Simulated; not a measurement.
# Magnetic state of CrCuO2 from several starts, part 3 of 3

A self-consistent run ends on one state, which hangs on the start. Several orders of CrCuO2 are therefore started and their energies compared.

Plane-wave spin-polarised DFT; first run at PBEsol with U = 3.5 eV on Cr d and U = 6 eV on Cu d; each input names its own settings.

So far, largest site moment (μB): step 2 (order 1, typed as ferro ++) 2.48; step 6 (start 5: antiferro q=(1/2,1/2,1/2) +−+−) 2.48; step 7 (run 6 (ferri +−)) 2.48; step 8 (start 7: ferro ++) 2.48; step 9 (run 8 (antiferro q=(0,1/2,1/2) +−−+)) 2.45.

**10. Run 9 (antiferro q=(0,1/2,1/2) +−+−)**

Level of this step: PBEsol with U = 3.5 eV on Cr d and U = 6 eV on Cu d; plane-wave spin-polarised DFT, collinear, default PAW files, self-consistent single point.

An open shell under U can end in several orbital states, so this order is run again from the occupation matrices of the lowest run so far.

input.yaml

```yaml
crystal:
  lattice:
    - [1.4867, 0.8583466452, 5.7]
    - [-2.9734, 1.7166932904, 11.4]
    - [-1.4867, -0.8583466452, 11.4]
  atoms:
    - { symbol: Cr, position: [0.5, 0.0, 0.5], spin: 3.0 }
    - { symbol: Cr, position: [0.5, 0.5, 0.5], spin: -3.0 }
    - { symbol: Cu, position: [0.0, 0.0, 0.0], spin: 1.0 }
    - { symbol: Cu, position: [0.0, 0.5, 0.0], spin: -1.0 }
    - { symbol: O, position: [0.10792, 0.0, 0.10792] }
    - { symbol: O, position: [0.10792, 0.5, 0.10792] }
    - { symbol: O, position: [0.89208, 0.0, 0.89208] }
    - { symbol: O, position: [0.89208, 0.5, 0.89208] }
magnetization:
  spin_polarized: true
kpoints:
  mp_grid: { grid: [10, 5, 10] }
hamiltonian:
  xc: pbesol
  hubbard:
    occupation_matrices:
      a0_more:
        matrix:
          - [0.9882, 0.0, 0.0, 0.0, 0.0]
          - [0.0, 0.5816, 0.0, 0.0, -0.3108]
          - [0.0, 0.0, 0.5816, -0.3108, 0.0]
          - [0.0, 0.0, -0.3108, 0.7482, 0.0]
          - [0.0, -0.3108, 0.0, 0.0, 0.7482]
      a0_less:
        matrix:
          - [0.0694, 0.0, 0.0, 0.0, 0.0]
          - [0.0, 0.1713, 0.0, 0.0, 0.0727]
          - [0.0, 0.0, 0.1713, 0.0727, 0.0]
          - [0.0, 0.0, 0.0727, 0.144, 0.0]
          - [0.0, 0.0727, 0.0, 0.0, 0.144]
      a1_more:
        matrix:
          - [0.8995, 0.0, 0.0, 0.0, 0.0]
          - [0.0, 0.9949, 0.0, 0.0, 0.0002]
          - [0.0, 0.0, 0.9949, 0.0002, 0.0]
          - [0.0, 0.0, 0.0002, 0.9961, 0.0]
          - [0.0, 0.0002, 0.0, 0.0, 0.9961]
      a1_less:
        matrix:
          - [0.8995, 0.0, 0.0, 0.0, 0.0]
          - [0.0, 0.9949, 0.0, 0.0, 0.0002]
          - [0.0, 0.0, 0.9949, 0.0002, 0.0]
          - [0.0, 0.0, 0.0002, 0.9961, 0.0]
          - [0.0, 0.0002, 0.0, 0.0, 0.9961]
    sites:
      - { site: 0, l: d, u_eff: 3.5, starting_ns: [{ spin: up, occupation_matrix: a0_more }, { spin: down, occupation_matrix: a0_less }] }
      - { site: 1, l: d, u_eff: 3.5, starting_ns: [{ spin: up, occupation_matrix: a0_less }, { spin: down, occupation_matrix: a0_more }] }
      - { site: 2, l: d, u_eff: 6.0, starting_ns: [{ spin: up, occupation_matrix: a1_more }, { spin: down, occupation_matrix: a1_less }] }
      - { site: 3, l: d, u_eff: 6.0, starting_ns: [{ spin: up, occupation_matrix: a1_less }, { spin: down, occupation_matrix: a1_more }] }
scf:
  occupations: { method: fermi_dirac, width: 0.1 }
  lower_state_search: "off"
checkpoint:
  write: ground.run
  compress: false
  write_wavefunctions: false
  write_every: 100000
```

Run with:

```bash
$ dft run input.yaml --threads 4 --pin off --max-ram 8192MiB --backend cpu --events-out ev --progress --plain --runs-dir out
```

Numbers of over 12 decimals in the logs are rounded to 6 here.

The program printed:

```text
[...]
Crystal: 8 atoms, lattice volume = 87.286 Å³
Basis set: ecut = 420 eV, 1667 PW (Γ), FFT grids on a1, a2−a3, −2a1+a3
Bands: 59, of which v1, the nominal top of the filled ones, is band 45 counted from 1 (44 counted from 0)
Symmetry: 4 space group operations
[...]
k-points: 156 of 500
[...]
Starting moments: Σ|m| = 8 μB on 4 of 8 sites
[...]
Free energy (F): -22114.920797 eV
[...]
Internal energy: -22114.920795 eV  (E = F + TS)
E sigma→0 (E₀):  -22114.920796 eV
Entropy (-TS):   -0.000002 eV (-0.000 meV/atom)
Fermi energy:    11.771276 eV
[...]
--- Specified on-site occupations, and those of the state reported ---
  electrons in the specified blocks: 28.2216 specified, 28.2209 found
[...]
Occupation matrices written to <dir>
[key lines of the parts left out:]
SCF converged after 16 iterations
Magnetization: 0.0000 μB (45.0000 up, 45.0000 down)
```

It took 11 s on 4 threads of Intel Xeon 6975P-C (Granite Rapids), shared host; peak memory 1.4 GiB.

The run ends antiferromagnetic, with moments up to 2.45 μB; some typed moments fell under 0.15 μB, 1.02 meV an atom above the first run in free energy.

It ends on the same state as the earlier run of this order.

**11. Start 10: antiferro q=(0,0,1/2) +−+−**

An open shell under U can end in several orbital states, so this order is run again from the occupation matrices of the lowest run so far.

input.yaml, as its differences from that of step 10:

```diff
@@ -3,13 +3,13 @@
     - [1.4867, 0.8583466452, 5.7]
-    - [-2.9734, 1.7166932904, 11.4]
-    - [-1.4867, -0.8583466452, 11.4]
+    - [-1.4867, 0.8583466452, 5.7]
+    - [0.0, -3.4333865808, 11.4]
   atoms:
-    - { symbol: Cr, position: [0.5, 0.0, 0.5], spin: 3.0 }
-    - { symbol: Cr, position: [0.5, 0.5, 0.5], spin: -3.0 }
+    - { symbol: Cr, position: [0.5, 0.5, 0.25], spin: 3.0 }
+    - { symbol: Cr, position: [0.5, 0.5, 0.75], spin: -3.0 }
     - { symbol: Cu, position: [0.0, 0.0, 0.0], spin: 1.0 }
-    - { symbol: Cu, position: [0.0, 0.5, 0.0], spin: -1.0 }
-    - { symbol: O, position: [0.10792, 0.0, 0.10792] }
-    - { symbol: O, position: [0.10792, 0.5, 0.10792] }
-    - { symbol: O, position: [0.89208, 0.0, 0.89208] }
-    - { symbol: O, position: [0.89208, 0.5, 0.89208] }
+    - { symbol: Cu, position: [0.0, 0.0, 0.5], spin: -1.0 }
+    - { symbol: O, position: [0.10792, 0.10792, 0.05396] }
+    - { symbol: O, position: [0.10792, 0.10792, 0.55396] }
+    - { symbol: O, position: [0.89208, 0.89208, 0.44604] }
+    - { symbol: O, position: [0.89208, 0.89208, 0.94604] }
 magnetization:
@@ -17,3 +17,3 @@
 kpoints:
-  mp_grid: { grid: [10, 5, 10] }
+  mp_grid: { grid: [10, 10, 5] }
 hamiltonian:
```

The program printed:

```text
[...]
Crystal: 8 atoms, lattice volume = 87.286 Å³
Basis set: ecut = 420 eV, 1683 PW (Γ), FFT grids on a1−a2, a2, −a1−a2+a3
Bands: 59, of which v1, the nominal top of the filled ones, is band 45 counted from 1 (44 counted from 0)
Symmetry: 2 space group operations
[...]
k-points: 141 of 500 (time reversal used)
[...]
Free energy (F): -22114.920643 eV
[...]
Internal energy: -22114.920640 eV  (E = F + TS)
E sigma→0 (E₀):  -22114.920642 eV
Entropy (-TS):   -0.000003 eV (-0.000 meV/atom)
Fermi energy:    11.762192 eV
[...]
--- Specified on-site occupations, and those of the state reported ---
  electrons in the specified blocks: 28.2216 specified, 28.2210 found
[...]
Occupation matrices written to <dir>
[key lines of the parts left out:]
SCF converged after 15 iterations
Magnetization: 0.0000 μB (45.0000 up, 45.0000 down)
```

It took 14 s on 4 threads; peak memory 1.3 GiB; 52 s of CPU time.

The run ends antiferromagnetic, with moments up to 2.45 μB; some typed moments fell under 0.15 μB, 1.04 meV an atom above the first run in free energy.

It ends on the same state as the earlier run of this order.

**12. The states side by side**

Lowest of the starts tried; no proof of the ground state; magnetic atoms are those with over 0.25 μB in the lowest state with moments; «order kept» is no where a typed moment turned over or fell under 0.15 μB. Ranking, by row:

```tsv
typed order	final state	order kept	energy over the lowest (meV an atom)	energy (meV a magnetic atom)	largest moment (μB)	net moment (μB a cell)	atoms
antiferro q=(1/2,1/2,1/2) +-+-	antiferromagnetic	no	0	0	2.479	0	8
ferro ++	ferromagnetic	no	0.196	0.783	2.481	3	4
ferri +-	ferromagnetic	no	0.196	0.783	2.481	3	4
antiferro q=(0,1/2,1/2) +--+	antiferromagnetic	no	1.217	4.866	2.449	0	8
antiferro q=(0,1/2,1/2) +-+-	antiferromagnetic	no	1.217	4.866	2.449	0	8
antiferro q=(0,0,1/2) +-+-	antiferromagnetic	no	1.236	4.943	2.449	0	8
```

**13. What came out**

```
lowest state found                : antiferromagnetic (typed antiferro q=(1/2,1/2,1/2) +−+−)
largest site moment in that state : 2.48 μB
net moment a cell in that state   : 0 μB
next state                        : ferromagnetic, 0.783 meV a magnetic atom higher
```

What this shows: Of the runs that finished, the antiferromagnetic state from the start «antiferro q=(1/2,1/2,1/2) +−+−» lies lowest, with moments up to 2.48 μB, 0.78 meV a magnetic atom below the next, a ferromagnetic state. The two lowest states lie so close that the mesh, the functional or spin–orbit coupling could swap them.

What this leaves open: Only the starts of this study were tried, which is no proof of the ground state: further patterns and wavevectors are not in the ranking. The cell is a database entry; whether it is the phase that this substance takes at low temperature was not checked, so the results belong to this structure alone. The program's own search for lower states was off in the run that this rests on.

[Logs and program files are shortened in this print: banners, set-up blocks, solver, clock and traceback lines can be left out without a mark of their own.]

[Logs are printed without paths, hosts, clocks, repeated set-up lines and the standing remarks that a program may print on its own settings, such as how far it seeks lower states.]

[Hosts, paths, dates, database ids (printed as entryN), source tags and the programs' standing remarks are cut or masked in the printed files.]

[Where a cell is said to come from a database of computed structures, the database is the Materials Project.]
